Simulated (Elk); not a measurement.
# Collinear magnetic orders of HoBi with Elk, part 2 of 2

A self-consistent run ends on one state, which hangs on the start. Several orders of HoBi are started in Elk and their energies compared.

Elk 11.2.3 (patched build); PBE with U = 6.00 eV on Ho f; all-electron APW+lo, Dirac cores, scalar-relativistic bands.

So far. Step 2 (Run 1 (ferro +)): After 34 cycles the largest moment stands at 3.97 μB.

## Step 3: Run 2 (antiferro q=(0,1/2,1/2) +-)

Reversing part of the moments tests the sign of the couplings between them.

This order needs a doubled cell of 4 atoms. Its mesh is chosen so that both cells sample the same points.

Input file elk.in:

```
tasks
  0

xctype
  20

rgkmax
  7.0

nempty
  8

swidth
  0.005512

reducebf
  0.6

epsengy
  1e-05

maxscl
  100

lmaxi
  3

spinpol
  .true.

sppath
  './'

avec
  0.00000000000 5.88460715208 5.88460715208
  11.76921430417 0.00000000000 11.76921430417
  11.76921430417 5.88460715208 5.88460715208

atoms
  2
  'Ho.in'
  2
  0.0000000000 0.0000000000 0.0000000000   0.000000 0.000000 -0.400000
  0.0000000000 0.5000000000 0.0000000000   0.000000 0.000000 0.400000
  'Bi.in'
  2
  0.5000000000 0.0000000000 0.5000000000   0.000000 0.000000 0.000000
  0.5000000000 0.5000000000 0.5000000000   0.000000 0.000000 0.000000

ngridk
  10 5 10

dft+u
  1 1
  1 3 0.220496 0.000000
```

Launch:

```sh
> OMP_NUM_THREADS=4 elk
```

Numbers of over 12 decimals in the logs are rounded to 6 here.

Output:

```text
Warning(init1): few empty states an atom for a second variation :    8.000000000
 they are its basis, with spin, DFT+U, afieldc (12 by default), in Hartree-Fock and RDMFT; 30 and more for pressures
Warning(gndstate): core states of species 2 leak from the muffin-tin :   0.6987181009E-03
Warning(gndstate): forces or DFT+U at lmaxo under 8 : 6
  [figures from our tests cut]: type lmaxo 8 and lmaxapw 10

--- INFO.OUT ---
┌─────────────────────────┐
│ Elk code version 11.2.3 │
└─────────────────────────┘

All units are atomic (Hartree, Bohr, etc.)

┌─────────────────────────────────────────────────┐
│ Ground-state run starting from atomic densities │
└─────────────────────────────────────────────────┘

Lattice vectors :
   0.000000000       5.884607152       5.884607152
   11.76921430       0.000000000       11.76921430
   11.76921430       5.884607152       5.884607152

Species : 1 (Ho)
 parameters loaded from : Ho.in
 name : holmium
 nuclear charge    :   -67.00000000
 electronic charge :    67.00000000
 atomic mass :    300649.5814
 muffin-tin radius :    2.800000000
 number of radial points in muffin-tin :   1393
 inner part over the whole radius :   0.9927969598E-02
 number on inner part of muffin-tin    :    998
 approximate nuclear radius :   0.9754464560E-04
 number of mesh points to nuclear radius :    514
 atomic positions (lattice), magnetic fields (Cartesian) :
  1 :   0.00000000  0.00000000  0.00000000    0.00000000  0.00000000 -0.40000000
  2 :   0.00000000  0.50000000  0.00000000    0.00000000  0.00000000  0.40000000

Species : 2 (Bi)
 parameters loaded from : Bi.in
 name : bismuth
 nuclear charge    :   -83.00000000
 electronic charge :    83.00000000
 atomic mass :    380947.9285
 muffin-tin radius :    2.800000000
 number of radial points in muffin-tin :   1393
 inner part over the whole radius :   0.9976520004E-02
 number on inner part of muffin-tin    :   1001
 approximate nuclear radius :   0.1052171418E-03
 number of mesh points to nuclear radius :    526
 atomic positions (lattice), magnetic fields (Cartesian) :
  1 :   0.50000000  0.00000000  0.50000000    0.00000000  0.00000000  0.00000000
  2 :   0.50000000  0.50000000  0.50000000    0.00000000  0.00000000  0.00000000

Total number of atoms per unit cell :    4
Total muffin-tin volume :    367.8092903
 ratio of muffin-tin to unit cell volume :   0.4512427918

Spin treatment :
 spin-polarised
 global magnetic field (Cartesian) :    0.000000000       0.000000000       0.000000000
 collinear magnetisation in z-direction

Number of Bravais lattice symmetries :   16
Number of crystal symmetries         :   32
Crystal has inversion symmetry
Real symmetric eigensolver will be used

k-point grid :     10     5    10
k-point offset :    0.000000000       0.000000000       0.000000000
k-point set is reduced with full crystal symmetry group
Total number of k-points :       63

Muffin-tin radius times maximum |G+k| :    7.000000000
 using average radius
Maximum |G+k| for APW functions       :    2.500000000
Maximum (1/2)|G+k|²                   :    3.125000000
Maximum |G| for potential and density :    12.00000000
Constant for pseudocharge density :    8
 order of it for each species :   15  15
 order of it for pair densities of each species (exact exchange by exxq0 0: 15) :   10  10
Radial integration step length :    1

G-vector grid sizes :     32    64    56
Number of G-vectors :    23789

Maximum angular momentum used for
 APW functions            :    8
 outer part of muffin-tin :    6
 inner part of muffin-tin :    3

Number of empty states         :     32
Total number of valence states :    138
Total number of core states    :    228

Third-order local-orbitals added for an l without core states : T
Total number of local-orbitals :     98

Exchange-correlation functional :     20     0     0
 Perdew-Burke-Ernzerhof, Phys. Rev. Lett. 77, 3865 (1996)
 gradient requirement :    1
 generalised gradient approximation (GGA)

DFT+U calculation
 fully localised limit (FLL)
 see Phys. Rev. B 52, R5467 (1995)
 species : 1 (Ho), l = 3, U =   0.22049600, J =   0.00000000

Smearing type :    3
 Fermi-Dirac
Smearing width :   0.5512000000E-02
Effective electronic temperature (K) :    1740.551937

Mixing type :    3
 Broyden mixing, J. Phys. A: Math. Gen. 17, L317 (1984)

Kohn-Sham potential initialised from atomic data

┌──────────────────────────────┐
│ Self-consistent loop started │
└──────────────────────────────┘

┌─────────────────┐
│ Loop number : 1 │
└─────────────────┘

Energies :
 Fermi                       :     0.250025
 sum of occupied eigenvalues :     -42262.211957290
 electron kinetic            :      78123.274574393
 core electron kinetic       :      77353.986835494
 Coulomb                     :     -145201.68743726
 Coulomb potential           :     -119014.36260309
 nuclear-nuclear             :     -5462.2652079780
 electron-nuclear            :     -160564.53090414
 Hartree                     :      20825.108674864
 Madelung                    :     -85694.506135714
 xc potential                :     -1369.8800481029
 xc effective B-field        :     -1.383315
 external B-field            :      0.000000
 exchange                    :     -1312.5312978817
 correlation                 :     -17.918225171002
 DFT+U                       :      1.505516
 electron entropic           :    -0.12195850053307E-01
 total energy                :     -68407.369065967
 (external B-field energy excluded from total)

Density of states at Fermi energy :    120.7078368
 (states/Hartree/unit cell)

Estimated indirect band gap :   0.1140089210E-02
 from k-point 56 to k-point 28
Estimated direct band gap   :   0.4876047394E-02
 at k-point 28

Charges :
 core                        :    228.0000000
 valence                     :    72.00000000
 interstitial                :    9.941701087
 muffin-tins (core leakage)
  species : 1 (Ho)
   atom 1                    :    62.75121256     (  0.3659480107E-05)
   atom 2                    :    62.75121256     (  0.3659480107E-05)
  species : 2 (Bi)
   atom 1                    :    82.27793690     (  0.7188589101E-03)
   atom 2                    :    82.27793690     (  0.7188589101E-03)
 total in muffin-tins        :    290.0582989
 total calculated charge     :    299.9979028
 total charge                :    300.0000000
 error                       :   0.2097212966E-02

Moments :
 interstitial                :  -0.1995712380E-16
 muffin-tins
  species : 1 (Ho)
   atom 1                    :    7.218771169
   atom 2                    :   -7.218771169
  species : 2 (Bi)
   atom 1                    :  -0.6982154610E-02
   atom 2                    :   0.6982154610E-02
 total in muffin-tins        :    0.000000000
 total moment                :  -0.1995712380E-16

[... earlier loops left out ...]

┌──────────────────┐
│ Loop number : 37 │
└──────────────────┘

Energies :
 Fermi                       :     0.234045
 sum of occupied eigenvalues :     -42260.987198983
 electron kinetic            :      78282.913383898
 core electron kinetic       :      77356.728539467
 Coulomb                     :     -145364.09913803
 Coulomb potential           :     -118789.11343418
 nuclear-nuclear             :     -5462.2652079780
 electron-nuclear            :     -161113.54126524
 Hartree                     :      21211.707335189
 Madelung                    :     -85969.542420941
 xc potential                :     -1754.2492835252
 xc effective B-field        :    -0.537865
 external B-field            :      0.000000
 exchange                    :     -1323.1688359835
 correlation                 :     -18.058614127844
 DFT+U                       :      2.187306
 electron entropic           :    -0.47954098373725E-02
 total energy                :     -68420.230694052
 (external B-field energy excluded from total)

Density of states at Fermi energy :    38.17890466
 (states/Hartree/unit cell)

Estimated indirect band gap :   0.4820920867E-02
 from k-point 45 to k-point 19
Estimated direct band gap   :   0.6035475220E-02
 at k-point 45

Charges :
 core                        :    228.0000000
 valence                     :    72.00000000
 interstitial                :    6.674094568
 muffin-tins (core leakage)
  species : 1 (Ho)
   atom 1                    :    65.07821834     (  0.2741631654E-05)
   atom 2                    :    65.07821834     (  0.2741631654E-05)
  species : 2 (Bi)
   atom 1                    :    81.58473438     (  0.6987181009E-03)
   atom 2                    :    81.58473438     (  0.6987181009E-03)
 total in muffin-tins        :    293.3259054
 total calculated charge     :    299.9981253
 total charge                :    300.0000000
 error                       :   0.1874706962E-02

Moments :
 interstitial                :   0.7342932965E-17
 muffin-tins
  species : 1 (Ho)
   atom 1                    :    3.947350355
   atom 2                    :   -3.947350355
  species : 2 (Bi)
   atom 1                    :   0.9194798989E-02
   atom 2                    :  -0.9194798989E-02
 total in muffin-tins        :    0.000000000
 total moment                :   0.7342932965E-17

┌──────────────────────────────┐
│ Self-consistent loop stopped │
└──────────────────────────────┘

Warning : core states of species 2 leak from the muffin-tin :   0.6987181009E-03

Warning : forces or DFT+U at lmaxo under 8 : 6

Wrote STATE.OUT
```

It took 18 min on 4 threads of Arm Neoverse V1, shared host; peak memory 0.69 GiB; 71 min of CPU time.

Spin moment in the muffin-tin sphere by atom:

| atom | spin moment in the muffin-tin sphere (μB) |
| --- | --- |
| Ho1 | 3.95 |
| Ho2 | -3.95 |
| Bi3 | 0.01 |
| Bi4 | -0.01 |

Numbers from this step:

| Property | Result |
| --- | --- |
| density of states at the Fermi level | 1.403 states/eV/cell |
| moment between the spheres | 0 μB |
| magnetization | 0 μB |
| final state | antiferromagnetic |

It lies 182 meV a seeded atom over the first start, and its largest moment is 3.95 μB against 3.97 μB.

## Step 4: Start 3: no spin polarisation

This run holds no moments, which gives a state to set the others against.

Input file elk.in:

```
tasks
  0

xctype
  20

rgkmax
  7.0

nempty
  8

swidth
  0.005512

epsengy
  1e-05

maxscl
  100

lmaxi
  3

sppath
  './'

avec
  0.00000000000 5.88460715208 5.88460715208
  5.88460715208 0.00000000000 5.88460715208
  5.88460715208 5.88460715208 0.00000000000

atoms
  2
  'Ho.in'
  1
  0.0000000000 0.0000000000 0.0000000000   0.000000 0.000000 0.000000
  'Bi.in'
  1
  0.5000000000 0.5000000000 0.5000000000   0.000000 0.000000 0.000000

ngridk
  10 10 10

dft+u
  1 1
  1 3 0.220496 0.000000
```

Launch:

```sh
> OMP_NUM_THREADS=4 elk
```

Output:

```text
Warning(init1): few empty states an atom for a second variation :    8.000000000
 they are its basis, with spin, DFT+U, afieldc (12 by default), in Hartree-Fock and RDMFT; 30 and more for pressures
Warning(gndstate): failed to reach self-consistency after 100 loops
Warning(gndstate): core states of species 2 leak from the muffin-tin :   0.6931590869E-03
Warning(gndstate): forces or DFT+U at lmaxo under 8 : 6
  [figures from our tests cut]: type lmaxo 8 and lmaxapw 10

--- INFO.OUT ---
┌─────────────────────────┐
[...]
muffin-tins (core leakage)
  species : 1 (Ho)
   atom 1                    :    60.39918491     (  0.1032047604E-04)
  species : 2 (Bi)
   atom 1                    :    82.95914655     (  0.6931590869E-03)
 total in muffin-tins        :    143.3583315
 total calculated charge     :    149.9988274
 total charge                :    150.0000000
[...]
┌──────────────────────────────┐
│ Self-consistent loop stopped │
└──────────────────────────────┘

Warning : core states of species 2 leak from the muffin-tin :   0.6931590869E-03

Warning : forces or DFT+U at lmaxo under 8 : 6

Wrote STATE.OUT

[key lines of the parts left out:]
total energy                :     -34081.521604489
```

Wall time 2.2 min (4 threads); peak memory 0.23 GiB.

No converged result was reached; the numbers in the log don't describe the system.

The energy still jumps by eV from cycle to cycle: the cycles are not settling, and other mixing or another start is needed.

After 100 loops the RMS change of the potential stands at 3e+00 Ha, and it does not fall steadily.

## Step 5: Energies of the orders

These are free energies at a smearing of 0.15 eV, so its entropy term is in the differences. They are divided by the number of seeded atoms, so that cells of unlike size compare. Wavevectors q in the names are fractions of the reciprocal vectors of the first run's cell.

Orders:

| start | final state | typed order kept | energy over the lowest (meV a seeded atom) | largest sphere moment (μB) | net moment (μB a primitive cell) | DOS at the Fermi level (states/eV a primitive cell) | mesh matched | CPU time (s) |
| --- | --- | --- | --- | --- | --- | --- | --- | --- |
| ferro + | ferromagnetic | yes | 0 | 3.972 | 3.968 | 0.4977 | yes | 691.5 |
| antiferro q=(0,1/2,1/2) +- | antiferromagnetic | yes | 181.9 | 3.947 | 0 | 0.7015 | yes | 4232 |

## Step 6: Summary of results

* moments, largest by run: 3.97, 3.95 μB
* spread of the energies: 182 meV a seeded atom

No order can be named lowest. Under a U these runs may have ended in unlike orbital states: their energies lie far apart for exchange between like ions, or the runs differ in kind. The occupations were not compared, so the differences can't be taken as exchange energies. Open f shells have many stationary orbital fillings, so the state need not be the lowest, and spin-only moments miss the orbital part.

[Logs and program files are shortened in this print: banners, set-up blocks, solver, clock and traceback lines can be left out without a mark of their own.]

[Logs are printed without paths, hosts, clocks, repeated set-up lines and the standing remarks that a program may print on its own settings, such as how far it seeks lower states.]

[Hosts, paths, dates, database ids (printed as entryN), source tags and the programs' standing remarks are cut or masked in the printed files.]

[Where a cell is said to come from a database of computed structures, the database is the Materials Project.]
